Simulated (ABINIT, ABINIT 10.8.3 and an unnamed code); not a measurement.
## KCl (Pm-3m): one GW calculation in two programs

Wanted: a cross-check of GW on KCl (Pm-3m) between programs and kinds of potentials.

Program: ABINIT 10.8.3 and the unnamed code. Level of theory: LDA and many-body steps on it, plane waves. Results are calculated unless marked as measured.

## 1. The starting structure

It takes space group Pm-3m (No. 221, cubic). The conventional cell has a = 3.839 Å, b = 3.839 Å, c = 3.839 Å, α = 90.00°, β = 90.00°, γ = 90.00°. K has 8 Cl at 3.32 Å nearest. Cl has 8 K at 3.32 Å nearest. Farther neighbours and most contacts between anions are not listed.

The cell and positions are those that the Materials Project relaxed with its own functionals (PBE, PBE+U or r2SCAN), kept fixed. This is not the form that KCl usually takes at ambient conditions.

## 2. Empty states on the mesh, 4×4×4 mesh, 184 bands

This step: ABINIT 10.8.3; DFT, LDA, plane waves, norm-conserving pseudopotentials.

The sums over transitions need many empty states on a uniform mesh; this step solves for them.

run.abi

```
acell 3*1.0 Angstrom
rprim 
  3.839196000000 0.000000000000 0.000000000000
  0.000000000000 3.839196000000 0.000000000000
  0.000000000000 0.000000000000 3.839196000000
ntypat 2
znucl 19 17
natom 2
typat 1 2
xred 
  0.000000000000 0.000000000000 0.000000000000
  0.500000000000 0.500000000000 0.500000000000
pp_dirpath "pseudos"
pseudos "K.upf, Cl.upf"
ecut 32
ngkpt 4 4 4
nshiftk 1
shiftk 0 0 0
kptopt 1
chksymbreak 0
irdden 1
istwfk *1
nband 184
prtvol 0
optdriver 6
gwr_task "HDIAGO"
paral_kgb 0
occopt 1
indata_prefix "in"
outdata_prefix "out"
tmpdata_prefix "tmp"
```

Command:

```console
> OMP_NUM_THREADS=1 mpirun -n 4 abinit run.abi > log
```

Output:

```text
.Version 10.8.3 of ABINIT. v10.8.2 released Aug 2026.

 Symmetries : space group Pm -3 m (#221); Bravais cP (primitive cubic)
[... echo of the input left out ...]
== DATASET  1 ==================================================================
-   mpi_nproc: 4, omp_nthreads: 1 (-1 if OMP is not activated)

--- !DatasetInfo
iteration_state: {dtset: 1, }
dimensions: {natom: 2, nkpt: 10, mband: 184, nsppol: 1, nspinor: 1, nspden: 1, mpw: 3362, }
cutoff_energies: {ecut:  32.0, pawecutdg:  -1.0, }
[...]
Indirect band gap semiconductor
 Fundamental gap:     4.364 (eV)
   VBM:     0.708 (eV) at k: [ 5.0000E-01,  5.0000E-01,  0.0000E+00]
   CBM:     5.072 (eV) at k: [ 0.0000E+00,  0.0000E+00,  0.0000E+00]
 Direct gap:         4.575 (eV) at k: [ 0.0000E+00,  0.0000E+00,  0.0000E+00]

== END DATASET(S) ==============================================================
================================================================================

 -outvars: echo values of variables after computation  --------
           etotal      0.0000000000E+00
            nband         184
             nkpt          10
          spgroup         221
 [... the other variables as echoed above ...]

 Calculation completed.
```

The job ended after 80 s (4 MPI ranks of Arm Neoverse V1, shared host; peak memory 2.6 GiB).

This step gave:

```yaml
gap: 4.364 eV
k_of_the_valence_top: 0.5, 0.5, 0
k_of_the_conduction_bottom: 0, 0, 0
least_direct_gap: 4.575 eV
k_points_computed: 10
lowest_point_of_the_top_converged_band_above_the_valence_top: 109.9681 eV
```

On this mesh the gap is 4.364 eV.

The density comes from a self-consistent run that is not shown.

## 3. Screening, 4×4×4 mesh, 76 bands, screening to 141.5 eV

The RPA dielectric matrix is built and inverted for each q.

This step: RPA screening on LDA, plane waves, norm-conserving pseudopotentials.

run.abi: that of step 2 with these lines changed.

```diff
@@ -20,10 +20,11 @@
 chksymbreak 0
-irdden 1
 istwfk *1
-nband 184
-prtvol 0
-optdriver 6
-gwr_task "HDIAGO"
-paral_kgb 0
 occopt 1
+irdwfk 1
+optdriver 3
+nband 76
+ecuteps 5.2
+inclvkb 2
+awtr 1
+symchi 1
 indata_prefix "in"
```

Output:

```text
.Version 10.8.3 of ABINIT. v10.8.2 released Aug 2026.

 Symmetries : space group Pm -3 m (#221); Bravais cP (primitive cubic)
[... echo of the input left out ...]
== DATASET  1 ==================================================================
-   mpi_nproc: 4, omp_nthreads: 1 (-1 if OMP is not activated)

--- !DatasetInfo
iteration_state: {dtset: 1, }
dimensions: {natom: 2, nkpt: 10, mband: 76, nsppol: 1, nspinor: 1, nspden: 1, mpw: 3362, }
cutoff_energies: {ecut:  32.0, pawecutdg:  -1.0, }
electrons: {nelect:   1.60000000E+01, charge:   0.00000000E+00, occopt:   1.00000000E+00, tsmear:   1.00000000E-02, }

 SCREENING: Calculation of the susceptibility and dielectric matrices

 Based on a program developped by R.W. Godby, V. Olevano, G. Onida, and L. Reining.
 Incorporated in ABINIT by V. Olevano, G.-M. Rignanese, and M. Torrent.
.Using double precision arithmetic ; gwpc =  8

[... cell and pseudopotentials left out ...]
--------------------------------------------------------------------------------

 ==== K-mesh for the wavefunctions ====
 Number of points in the irreducible wedge :    10
[... list of points left out ...]
 Together with 48 symmetry operations and time-reversal symmetry
 yields    64 points in the full Brillouin Zone.

 ==== Q-mesh for the screening function ====
 Number of points in the irreducible wedge :    10
[... list of points left out ...]
 Together with 48 symmetry operations and time-reversal symmetry
 yields    64 points in the full Brillouin Zone.

 setmesh: FFT mesh size selected  =    25x   25x   25
          total number of points  =        15625

 vcoul_init : cutoff-mode = AUXILIARY_FUNCTION
 q-points for optical limit:   1
     1)      0.000010    0.000020    0.000030

- screening: taking advantage of time-reversal symmetry
- Maximum band index for partially occupied states nbvw = 8
- Remaining bands to be divided among processors   nbcw = 68
- Number of bands treated by each node ~17

 Number of electrons calculated from density =   16.0000; Expected =   16.0000
 average of density, n =  0.041899
 r_s =    1.7861
 omega_plasma =   19.7450 [eV]

 calculating chi0 at frequencies [eV] :
  1    0.000000E+00    0.000000E+00
  2    0.000000E+00    1.974499E+01

--------------------------------------------------------------------------------
  q-point number  1        q = ( 0.000000, 0.000000, 0.000000) [r.l.u.]
--------------------------------------------------------------------------------
[... chi0 elements left out ...]
 For q-point:  0.000010 0.000020 0.000030
  dielectric constant =   2.5331
  dielectric constant without local fields =   2.9833

  Average fulfillment of the sum rule on Im[epsilon] for q-point    1 :     64.67  [%]
[... wings left out ...]
  q-point number  2        q = ( 0.250000, 0.000000, 0.000000) [r.l.u.]
--------------------------------------------------------------------------------
[... chi0 elements left out ...]
  Average fulfillment of the sum rule on Im[epsilon] for q-point    2 :     75.01  [%]

 [... 8 further q-points ...]
```

Wall time 14 s (4 MPI ranks); peak memory 0.61 GiB.

This step gave:

```yaml
eps_infinity_with_local_fields_on_this_mesh_along_the_program_s_q_direction: 2.533
the_same_without_local_fields: 2.983
plasma_frequency: 19.75 eV
plane_waves_in_the_screening_matrix: 203
```

Local fields lower ε∞ by 15 %. On a Γ-centred mesh this coarse the value itself is usually too large, while a short band sum pulls it down.

## 4. ABINIT, norm-conserving, Godby-Needs plasmon pole

The self-energy is evaluated for the states that the input lists, and the levels follow from it, in one-shot runs by the linearised quasiparticle equation.

This step: G0W0 on LDA, plane waves, norm-conserving pseudopotentials.

run.abi: that of step 3 with these lines changed.

```diff
@@ -23,8 +23,17 @@
 irdwfk 1
-optdriver 3
+optdriver 4
 nband 76
+gwcalctyp 0
+ecutsigx 32
+symsigma 1
+nkptgw 2
+kptgw 
+  0.5000000000 0.5000000000 0.0000000000
+  0.0000000000 0.0000000000 0.0000000000
+bdgw 
+  6 10
+  6 11
 ecuteps 5.2
-inclvkb 2
-awtr 1
-symchi 1
+irdscr 1
+ppmodel 1
 indata_prefix "in"
```

Output:

```text
.Version 10.8.3 of ABINIT. v10.8.2 released Aug 2026.

 Symmetries : space group Pm -3 m (#221); Bravais cP (primitive cubic)
[... echo of the input left out ...]
== DATASET  1 ==================================================================
-   mpi_nproc: 4, omp_nthreads: 1 (-1 if OMP is not activated)

--- !DatasetInfo
iteration_state: {dtset: 1, }
dimensions: {natom: 2, nkpt: 10, mband: 76, nsppol: 1, nspinor: 1, nspden: 1, mpw: 3362, }
cutoff_energies: {ecut:  32.0, pawecutdg:  -1.0, }
electrons: {nelect:   1.60000000E+01, charge:   0.00000000E+00, occopt:   1.00000000E+00, tsmear:   1.00000000E-02, }

 SIGMA: Calculation of the GW corrections

 Based on a program developped by R.W. Godby, V. Olevano, G. Onida, and L. Reining.
 Incorporated in ABINIT by V. Olevano, G.-M. Rignanese, and M. Torrent.
.Using double precision arithmetic ; gwpc =  8

[... cell and pseudopotentials left out ...]
--------------------------------------------------------------------------------

 ==== K-mesh for the wavefunctions ====
 Number of points in the irreducible wedge :    10
[... list of points left out ...]
 Together with 48 symmetry operations and time-reversal symmetry
 yields    64 points in the full Brillouin Zone.

 ==== Q-mesh for screening function ====
 Number of points in the irreducible wedge :    10
[... list of points left out ...]
 Together with 48 symmetry operations and time-reversal symmetry
 yields    64 points in the full Brillouin Zone.

 vcoul_init : cutoff-mode = AUXILIARY_FUNCTION
 q-points for optical limit:   1
     1)      0.000010    0.000020    0.000030
 setmesh: FFT mesh size selected  =    40x   40x   40
          total number of points  =        64000

 Number of electrons calculated from density =   16.0000; Expected =   16.0000
 average of density, n =  0.041899
 r_s =    1.7861
 omega_plasma =   19.7450 [eV]

 === KS Band Gaps ===
  >>>> For spin  1
   Minimum direct gap =   4.5754 [eV], located at k-point      :   0.0000  0.0000  0.0000
   Fundamental gap    =   4.3641 [eV], Top of valence bands at :   0.5000  0.5000  0.0000
                                       Bottom of conduction at :   0.0000  0.0000  0.0000
 SIGMA fundamental parameters:
 PLASMON POLE MODEL  1
 number of plane-waves for SigmaX                 3287
 number of plane-waves for SigmaC and W            203
 number of plane-waves for wavefunctions          3287
 number of bands                                    76
 number of independent spin polarizations            1
 number of spinorial components                      1
 number of k-points in IBZ                          10
 number of q-points in IBZ                          10
 number of symmetry operations                      48
 number of k-points in BZ                           64
 number of q-points in BZ                           64
 number of frequencies for dSigma/dE                 9
 frequency step for dSigma/dE [eV]                0.25
 number of omega for Sigma on real axis              0
 max omega for Sigma on real axis  [eV]           0.00
 zcut for avoiding poles [eV]                     0.10

 EPSILON^-1 parameters (SCR file):
 dimension of the eps^-1 matrix on file            203
 dimension of the eps^-1 matrix used               203
 number of plane-waves for wavefunctions          3287
 number of bands                                    76
 number of q-points in IBZ                          10
 number of frequencies                               2
 number of real frequencies                          1
 number of imag frequencies                          1

 matrix elements of self-energy operator (all in [eV])

 Perturbative Calculation

--- !SelfEnergy_ee
iteration_state: {dtset: 1, }
kpoint     : [   0.500,    0.500,    0.000, ]
spin       : 1
KS_gap     :    5.807
QP_gap     :    9.162
Delta_QP_KS:    3.355
data: !SigmaeeData |
     Band     E0 <VxcDFT>   SigX SigC(E0)      Z dSigC/dE  Sig(E)    E-E0       E
        6  -0.527 -13.141 -17.932   2.421   0.799  -0.252 -15.034  -1.893  -2.420
        7  -0.527 -13.141 -17.932   2.421   0.799  -0.252 -15.034  -1.893  -2.420
        8   0.708 -14.212 -18.713   2.283   0.801  -0.249 -15.988  -1.775  -1.067
        9   6.515  -8.500  -3.630  -3.040   0.863  -0.158  -6.920   1.580   8.095
       10   7.678  -9.675  -4.394  -3.100   0.859  -0.165  -7.802   1.872   9.551

--- !SelfEnergy_ee
iteration_state: {dtset: 1, }
kpoint     : [   0.000,    0.000,    0.000, ]
spin       : 1
KS_gap     :    4.575
QP_gap     :    7.637
Delta_QP_KS:    3.062
data: !SigmaeeData |
     Band     E0 <VxcDFT>   SigX SigC(E0)      Z dSigC/dE  Sig(E)    E-E0       E
        6   0.497 -14.027 -18.565   2.296   0.801  -0.249 -15.822  -1.795  -1.298
        7   0.497 -14.027 -18.565   2.296   0.801  -0.249 -15.822  -1.795  -1.298
        8   0.497 -14.027 -18.565   2.296   0.801  -0.249 -15.822  -1.795  -1.298
        9   5.072  -8.504  -3.956  -3.074   0.860  -0.163  -7.237   1.267   6.339
       10   6.950  -8.940  -3.847  -3.014   0.863  -0.159  -7.147   1.792   8.743
       11   6.950  -8.940  -3.847  -3.014   0.863  -0.159  -7.147   1.792   8.743

== END DATASET(S) ==============================================================
================================================================================

 -outvars: echo values of variables after computation  --------
           etotal      0.0000000000E+00
            nband          76
             nkpt          10
          spgroup         221
 [... the other variables as echoed above ...]

 Calculation completed.
```

The job ended after 8.5 s (4 MPI ranks; peak memory 0.65 GiB).

Numbers from this step:

```yaml
g0w0_gap_on_the_points_computed: 7.406 eV
starting_gap_on_the_mesh: 4.364 eV
k_of_the_valence_top: 0.5, 0.5, 0
k_of_the_conduction_bottom: 0, 0, 0
z_at_the_valence_top: 0.801
z_at_the_conduction_bottom: 0.86
least_direct_g0w0_gap_on_the_computed_points: 7.637 eV
```

The gap on the mesh goes from 4.36 eV to 7.41 eV, a correction of +3.04 eV.

## 5. Screening, 4×4×4 mesh, 76 bands, screening to 141.5 eV

This step: RPA screening on LDA, plane waves, norm-conserving pseudopotentials.

run.abi: that of step 4 with these lines changed.

```diff
@@ -23,17 +23,14 @@
 irdwfk 1
-optdriver 4
+optdriver 3
 nband 76
-gwcalctyp 0
-ecutsigx 32
-symsigma 1
-nkptgw 2
-kptgw 
-  0.5000000000 0.5000000000 0.0000000000
-  0.0000000000 0.0000000000 0.0000000000
-bdgw 
-  6 10
-  6 11
 ecuteps 5.2
-irdscr 1
-ppmodel 1
+inclvkb 2
+awtr 1
+symchi 1
+gwcalctyp 2
+nfreqre 16
+freqremax 40 eV
+nfreqim 8
+spmeth 1
+nomegasf 120
 indata_prefix "in"
```

Output:

```text
.Version 10.8.3 of ABINIT. v10.8.2 released Aug 2026.

 Symmetries : space group Pm -3 m (#221); Bravais cP (primitive cubic)
[... echo of the input left out ...]
== DATASET  1 ==================================================================
-   mpi_nproc: 4, omp_nthreads: 1 (-1 if OMP is not activated)

--- !DatasetInfo
iteration_state: {dtset: 1, }
dimensions: {natom: 2, nkpt: 10, mband: 76, nsppol: 1, nspinor: 1, nspden: 1, mpw: 3362, }
cutoff_energies: {ecut:  32.0, pawecutdg:  -1.0, }
electrons: {nelect:   1.60000000E+01, charge:   0.00000000E+00, occopt:   1.00000000E+00, tsmear:   1.00000000E-02, }

 SCREENING: Calculation of the susceptibility and dielectric matrices

 Based on a program developped by R.W. Godby, V. Olevano, G. Onida, and L. Reining.
 Incorporated in ABINIT by V. Olevano, G.-M. Rignanese, and M. Torrent.
.Using double precision arithmetic ; gwpc =  8

[... cell and pseudopotentials left out ...]
--------------------------------------------------------------------------------

 ==== K-mesh for the wavefunctions ====
 Number of points in the irreducible wedge :    10
[... list of points left out ...]
 Together with 48 symmetry operations and time-reversal symmetry
 yields    64 points in the full Brillouin Zone.

 ==== Q-mesh for the screening function ====
 Number of points in the irreducible wedge :    10
[... list of points left out ...]
 Together with 48 symmetry operations and time-reversal symmetry
 yields    64 points in the full Brillouin Zone.

 setmesh: FFT mesh size selected  =    25x   25x   25
          total number of points  =        15625

 vcoul_init : cutoff-mode = AUXILIARY_FUNCTION
 q-points for optical limit:   1
     1)      0.000010    0.000020    0.000030

- screening: taking advantage of time-reversal symmetry
- Maximum band index for partially occupied states nbvw = 8
- Remaining bands to be divided among processors   nbcw = 68
- Number of bands treated by each node ~17

 Number of electrons calculated from density =   16.0000; Expected =   16.0000
 average of density, n =  0.041899
 r_s =    1.7861
 omega_plasma =   19.7450 [eV]

 calculating chi0 at frequencies [eV] :
  1    0.000000E+00    0.000000E+00
  2    2.666667E+00    0.000000E+00
  3    5.333333E+00    0.000000E+00
[...]
23    0.000000E+00    5.028705E+01
 24    0.000000E+00    7.080471E+01

--------------------------------------------------------------------------------
  q-point number  1        q = ( 0.000000, 0.000000, 0.000000) [r.l.u.]
--------------------------------------------------------------------------------
[... chi0 elements left out ...]
  [... further frequencies ...]

 No. of calculated frequencies >  15, stop printing
 For q-point:  0.000010 0.000020 0.000030
  dielectric constant =   2.5424
  dielectric constant without local fields =   2.9940

  Average fulfillment of the sum rule on Im[epsilon] for q-point    1 :     64.67  [%]
[... wings left out ...]
  q-point number  2        q = ( 0.250000, 0.000000, 0.000000) [r.l.u.]
--------------------------------------------------------------------------------
[... chi0 elements left out ...]
  [... further frequencies ...]

 No. of calculated frequencies >  15, stop printing
  Average fulfillment of the sum rule on Im[epsilon] for q-point    2 :     75.01  [%]

 [... 8 further q-points ...]
```

It took 26 s on 4 MPI ranks; peak memory 0.83 GiB; 1.7 min of CPU time.

This step gave:

```yaml
eps_infinity_with_local_fields_on_this_mesh_along_the_program_s_q_direction: 2.542
the_same_without_local_fields: 2.994
plasma_frequency: 19.75 eV
plane_waves_in_the_screening_matrix: 203
```

(Continued in part 2 of 2.)

[Paths, hosts, dates, memory and timing lines, banners, echoed tables and standing remarks are left out of the program output.]

[Logs are printed without paths, hosts, clocks, repeated set-up lines and the standing remarks that a program may print on its own settings, such as how far it seeks lower states.]

[Runs of the session that timed out or met a known fault of the program may be left out.]

[Hosts, paths, dates, database ids (printed as entryN), source tags and the programs' standing remarks are cut or masked in the printed files.]

[G0W0 gaps are taken among the corrected bands and points alone; a level outside them can change the order at an edge.]

[Where the unnamed code stands beside ABINIT at settings called matched, ABINIT's density can come from a denser mesh and the files from another edition; pairs whose starting gaps differed by over 0.03 eV were left out, so agreement reads better than it is.]
